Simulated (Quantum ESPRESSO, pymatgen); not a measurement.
# VN: relaxed cells against the measured structure

A determination of VN (doi:10.3390/min10020150, 2020; from the Crystallography Open Database) has the symmetry Fm-3m by its coordinates and, in the standard setting, a = 4.1328 Å, at 293 K. Of 2 other database entries left by a screen for date, conditions and known doubts (one for each paper, copies merged, outliers from papers on other subjects dropped), 2 agree within 0.3 % on the edges; their volumes differ by -0.6 to -0.3 %. The calculations give a static lattice, without the thermal and zero-point expansion that the measured cell holds, so a cell somewhat smaller than measured can be the better one. How near does each level of theory come, and at what cost?

Calculated with Quantum ESPRESSO 7.5; plane-wave DFT, scalar-relativistic, without spin-orbit coupling; levels PBE, LDA, vdW-DF-cx, PBE+U, rVV10 and PBE-D3(BJ), program as each step says.

Most raw output is cut from this account.

## (1) Starting point

The structure is cubic, space group Fm-3m (No. 225). The conventional cell has a = 4.133 Å, b = 4.133 Å, c = 4.133 Å, α = 90.00°, β = 90.00°, γ = 90.00°. Nearest to V lie 6 N at 2.07 Å. Nearest to N lie 6 V at 2.07 Å. Farther neighbours and most contacts between anions are not listed.

## (2) PBE, the base run (Quantum ESPRESSO, GBRV 1.5 ultrasoft)

The work starts with PBE at the base settings of this series. The cutoff is 544 eV.

pw.in reads:

```
&control
  calculation = 'vc-relax'
  pseudo_dir = './'
  outdir = './tmp'
  disk_io = 'none'
  tstress = .true.
  tprnfor = .true.
  forc_conv_thr = 3.89e-04
  etot_conv_thr = 1.0e-4
  nstep = 60
/
&system
  ibrav = 0
  nat = 2
  ntyp = 2
  ecutwfc = 40
  ecutrho = 240
  occupations = 'smearing'
  smearing = 'fd'
  degauss = 0.00367
  nspin = 2
  starting_magnetization(1) = 0.40
/
&electrons
  conv_thr = 1.0e-08
  mixing_beta = 0.4
  electron_maxstep = 120
/
&ions
/
&cell
  press_conv_thr = 0.15
/
ATOMIC_SPECIES
  V 50.941 v_pbe_v1.4.uspp.F.UPF
  N 14.007 n_pbe_v1.2.uspp.F.UPF
CELL_PARAMETERS angstrom
  0.00000000 2.06640000 2.06640000
  2.06640000 0.00000000 2.06640000
  2.06640000 2.06640000 0.00000000
ATOMIC_POSITIONS crystal
  V 0.50000000 0.50000000 0.50000000
  N 0.00000000 0.00000000 0.00000000
K_POINTS automatic
  11 11 11 0 0 0
```

Launch:

```sh
> OMP_NUM_THREADS=1 mpirun -n 4 pw.x -nk 4 -in pw.in > pw.x.log
```

Wall time 15 s (4 MPI ranks of Arm Neoverse V2, shared host); peak memory 0.24 GiB; 58 s of CPU time.

Relaxation path:

| step | energy less that of the first step (eV) | largest force (eV/Å) | volume (Å³) |
| --- | --- | --- | --- |
| 1 | 0.0000 | 0.0000 | 17.65 |
| 2 | -0.0016 | 0.0000 | 17.32 |
| 3 | -0.0024 | 0.0000 | 17.44 |
| 4 | -0.0024 | 0.0000 | 17.44 |
| 5 | -0.0023 | 0.0000 | 17.44 |

| conventional cell, symmetrised | before | after | change |
| --- | --- | --- | --- |
| a (Å) | 4.133 | 4.117 | -0.4 % |
| b (Å) | 4.133 | 4.117 | -0.4 % |
| c (Å) | 4.133 | 4.117 | -0.4 % |
| volume (Å³/atom) | 8.82 | 8.72 | -1.2 % |

The relaxed structure:

```cif
data_structure
_symmetry_space_group_name_H-M 'P 1'
_symmetry_Int_Tables_number 1
_cell_length_a 2.9108
_cell_length_b 2.9108
_cell_length_c 2.9108
_cell_angle_alpha 60.000
_cell_angle_beta 60.000
_cell_angle_gamma 60.000
_cell_volume 17.44
loop_
_atom_site_label
_atom_site_type_symbol
_atom_site_fract_x
_atom_site_fract_y
_atom_site_fract_z
_atom_site_occupancy
V1 V 0.50000 0.50000 0.50000 1
N2 N 0.00000 0.00000 0.00000 1
```

Quantum ESPRESSO ends a cell relaxation with one calculation on a basis chosen anew, whose energy isn't comparable with those of the walk. The program keeps the symmetry of the start, so no distortion to lower symmetry was tested.

Conventional cell: a = 4.1165 Å (-0.39 %); volume 8.720 Å³ an atom; the starting moments died out.

PBE: volume error -1.2 %.

## (3) LDA

The local density approximation comes next; it usually gives cells that are too small.

pw.in, as its differences from that of step 2:

```diff
@@ -34,4 +34,4 @@
 ATOMIC_SPECIES
-  V 50.941 v_pbe_v1.4.uspp.F.UPF
-  N 14.007 n_pbe_v1.2.uspp.F.UPF
+  V 50.941 v_lda_v1.4.uspp.F.UPF
+  N 14.007 n_lda_v1.2.uspp.F.UPF
 CELL_PARAMETERS angstrom
```

The job ended after 20 s (4 MPI ranks; peak memory 0.24 GiB; 80 s of CPU time).

Conventional cell: a = 4.0439 Å (-2.15 %); volume 8.266 Å³ an atom; the starting moments died out.

LDA: volume error -6.3 %, against -1.2 % for PBE; the edges move by 1.76 % at most.

## (4) vdW-DF-cx

vdW-DF-cx is a nonlocal functional that holds dispersion in the density itself; it runs on the PBE potentials.

pw.in, as its differences from that of step 3:

```diff
@@ -20,2 +20,3 @@
   degauss = 0.00367
+  input_dft = 'vdw-df-cx'
   nspin = 2
@@ -34,4 +35,4 @@
 ATOMIC_SPECIES
-  V 50.941 v_lda_v1.4.uspp.F.UPF
-  N 14.007 n_lda_v1.2.uspp.F.UPF
+  V 50.941 v_pbe_v1.4.uspp.F.UPF
+  N 14.007 n_pbe_v1.2.uspp.F.UPF
 CELL_PARAMETERS angstrom
```

Elapsed: 32 s, on 4 MPI ranks; peak memory 0.27 GiB.

Conventional cell: a = 4.0845 Å (-1.17 %); volume 8.518 Å³ an atom; the starting moments died out.

vdW-DF-cx: volume error -3.5 %, against -1.2 % for PBE; the edges move by 0.78 % at most.

## (5) PBE+U (V 3.1 eV)

A Hubbard U on the d shell shifts its levels and weakens its share in the bonds.

pw.in, as its differences from that of step 4:

```diff
@@ -20,3 +20,2 @@
   degauss = 0.00367
-  input_dft = 'vdw-df-cx'
   nspin = 2
@@ -46 +45,3 @@
   11 11 11 0 0 0
+HUBBARD ortho-atomic
+  U V-3d 3.1
```

Elapsed: 19 s, on 4 MPI ranks; peak memory 0.27 GiB; 74 s of CPU time.

Conventional cell: a = 4.2589 Å (+3.05 %); volume 9.656 Å³ an atom; total moment 1.98 μB a primitive cell.

PBE+U (V 3.1 eV): volume error +9.4 %, against -1.2 % for PBE; the edges move by 3.46 % at most. The moment changes too, from 0.00 to 1.98 μB, and moment and volume are coupled.

## (6) rVV10

rVV10 joins a stiff exchange to a nonlocal correlation term; it runs on the PBE potentials.

pw.in, as its differences from that of step 5:

```diff
@@ -20,2 +20,3 @@
   degauss = 0.00367
+  input_dft = 'rvv10'
   nspin = 2
@@ -45,3 +46 @@
   11 11 11 0 0 0
-HUBBARD ortho-atomic
-  U V-3d 3.1
```

Wall time 18 s (4 MPI ranks); peak memory 0.29 GiB; 72 s of CPU time.

Conventional cell: a = 4.1488 Å (+0.39 %); volume 8.926 Å³ an atom; the starting moments died out.

rVV10: volume error +1.2 %, against -1.2 % for PBE; the edges move by 0.78 % at most.

## (7) PBE (QE, PseudoDojo)

Quantum ESPRESSO runs PBE again with another set of potentials, PseudoDojo 0.4.1 norm-conserving, and a cutoff of 1143 eV that wasn't tested.

pw.in, as its differences from that of step 6:

```diff
@@ -15,4 +15,4 @@
   ntyp = 2
-  ecutwfc = 40
-  ecutrho = 240
+  ecutwfc = 84
+  ecutrho = 336
   occupations = 'smearing'
@@ -20,3 +20,2 @@
   degauss = 0.00367
-  input_dft = 'rvv10'
   nspin = 2
@@ -35,4 +34,4 @@
 ATOMIC_SPECIES
-  V 50.941 v_pbe_v1.4.uspp.F.UPF
-  N 14.007 n_pbe_v1.2.uspp.F.UPF
+  V 50.941 V.upf
+  N 14.007 N.upf
 CELL_PARAMETERS angstrom
```

Elapsed: 46 s, on 4 MPI ranks; peak memory 0.27 GiB.

Conventional cell: a = 4.1167 Å (-0.39 %); volume 8.721 Å³ an atom; the starting moments died out.

PBE (QE, PseudoDojo): volume error -1.2 %, against -1.2 % for PBE; the edges move by 0.00 % at most.

## (8) PBE-D3(BJ)

A dispersion term is added to PBE, to see how much it pulls the cell in.

pw.in, as its differences from that of step 7:

```diff
@@ -15,4 +15,4 @@
   ntyp = 2
-  ecutwfc = 84
-  ecutrho = 336
+  ecutwfc = 40
+  ecutrho = 240
   occupations = 'smearing'
@@ -20,2 +20,5 @@
   degauss = 0.00367
+  vdw_corr = 'dft-d3'
+  dftd3_version = 4
+  dftd3_threebody = .false.
   nspin = 2
@@ -34,4 +37,4 @@
 ATOMIC_SPECIES
-  V 50.941 V.upf
-  N 14.007 N.upf
+  V 50.941 v_pbe_v1.4.uspp.F.UPF
+  N 14.007 n_pbe_v1.2.uspp.F.UPF
 CELL_PARAMETERS angstrom
```

Elapsed: 16 s, on 4 MPI ranks; peak memory 0.28 GiB; 62 s of CPU time.

Conventional cell: a = 4.0785 Å (-1.31 %); volume 8.480 Å³ an atom; the starting moments died out.

PBE-D3(BJ): volume error -3.9 %, against -1.2 % for PBE; the edges move by 0.92 % at most.

## (9) Side by side

| run | Δa (%) | ΔV (%) | wall time |
| --- | --- | --- | --- |
| PBE | -0.39 | -1.2 | 15 s |
| LDA | -2.15 | -6.3 | 20 s |
| vdW-DF-cx | -1.17 | -3.5 | 32 s |
| PBE+U (V 3.1 eV) | +3.05 | +9.4 | 19 s |
| rVV10 | +0.39 | +1.2 | 18 s |
| PBE (QE, PseudoDojo) | -0.39 | -1.2 | 46 s |
| PBE-D3(BJ) | -1.31 | -3.9 | 16 s |

Quantum ESPRESSO times are on 4 MPI ranks of Arm Neoverse V2, shared host.

## (10) Results

| Property | Result |
| --- | --- |
| measured volume | 8.824 Å³ an atom |
| range over the levels shown, base settings | -6.3 to +9.4 % |
| a, rVV10 | 4.1488 Å (measured 4.1328 Å) |

Among the levels shown here at base settings, second runs of a level in another program or with other potentials apart, nearest the measured volume is rVV10 (+1.2 %) and furthest PBE+U (V 3.1 eV) (+9.4 %). Thermal and zero-point motion add to the measured volume, from a few tenths of a percent in stiff or open networks to a few percent in soft salts, soft metals and crystals of the lightest elements, and a static lattice lacks it, so the fair target lies somewhat below the measured value, by an amount that wasn't calculated. The other entries differ from the reference by up to 0.6 % in volume. The order among levels that lie close together is therefore not settled, and convergence was looked at for the base level at most. Even PBE lies below the measured volume. Dispersion changes the volume by -2.7 points in PBE-D3(BJ). PBE (QE, PseudoDojo) lands 0.0 points from the PBE run with GBRV potentials; its own cutoff and mesh weren't tested. The U moves the volume by +10.6 points, the total moment from 0.00 to 1.98 μB and the absolute one from 0.00 to 2.34 μB; what a given U does depends on the projectors. All magnetic runs start ferromagnetic and no other order was tried. Where the real compound is an antiferromagnet or a paramagnet, as most 3d oxides, halides and chalcogenides are, the errors mix the functional with the wrong order and are no fair test of it. Carbides, nitrides and borides of transition metals are often short of the light element, which shifts the measured edge. Among the Quantum ESPRESSO levels shown, wall times run from 15 s (PBE) to 32 s (vdW-DF-cx); they depend on the number of relaxation steps and on a shared host as well as on the functional. The series held 10 more runs that this account leaves out, of which 2 used unsound settings on purpose and 1 other didn't finish. A further level at base settings is among them, so «nearest», «furthest» and the ranges hold for the levels shown alone.

[Logs are printed without paths, hosts, clocks, repeated set-up lines and the standing remarks that a program may print on its own settings, such as how far it seeks lower states.]

[Hosts, paths, dates, database ids (printed as entryN), source tags and the programs' standing remarks are cut or masked in the printed files.]

[Quantum ESPRESSO's closing line is left out.]
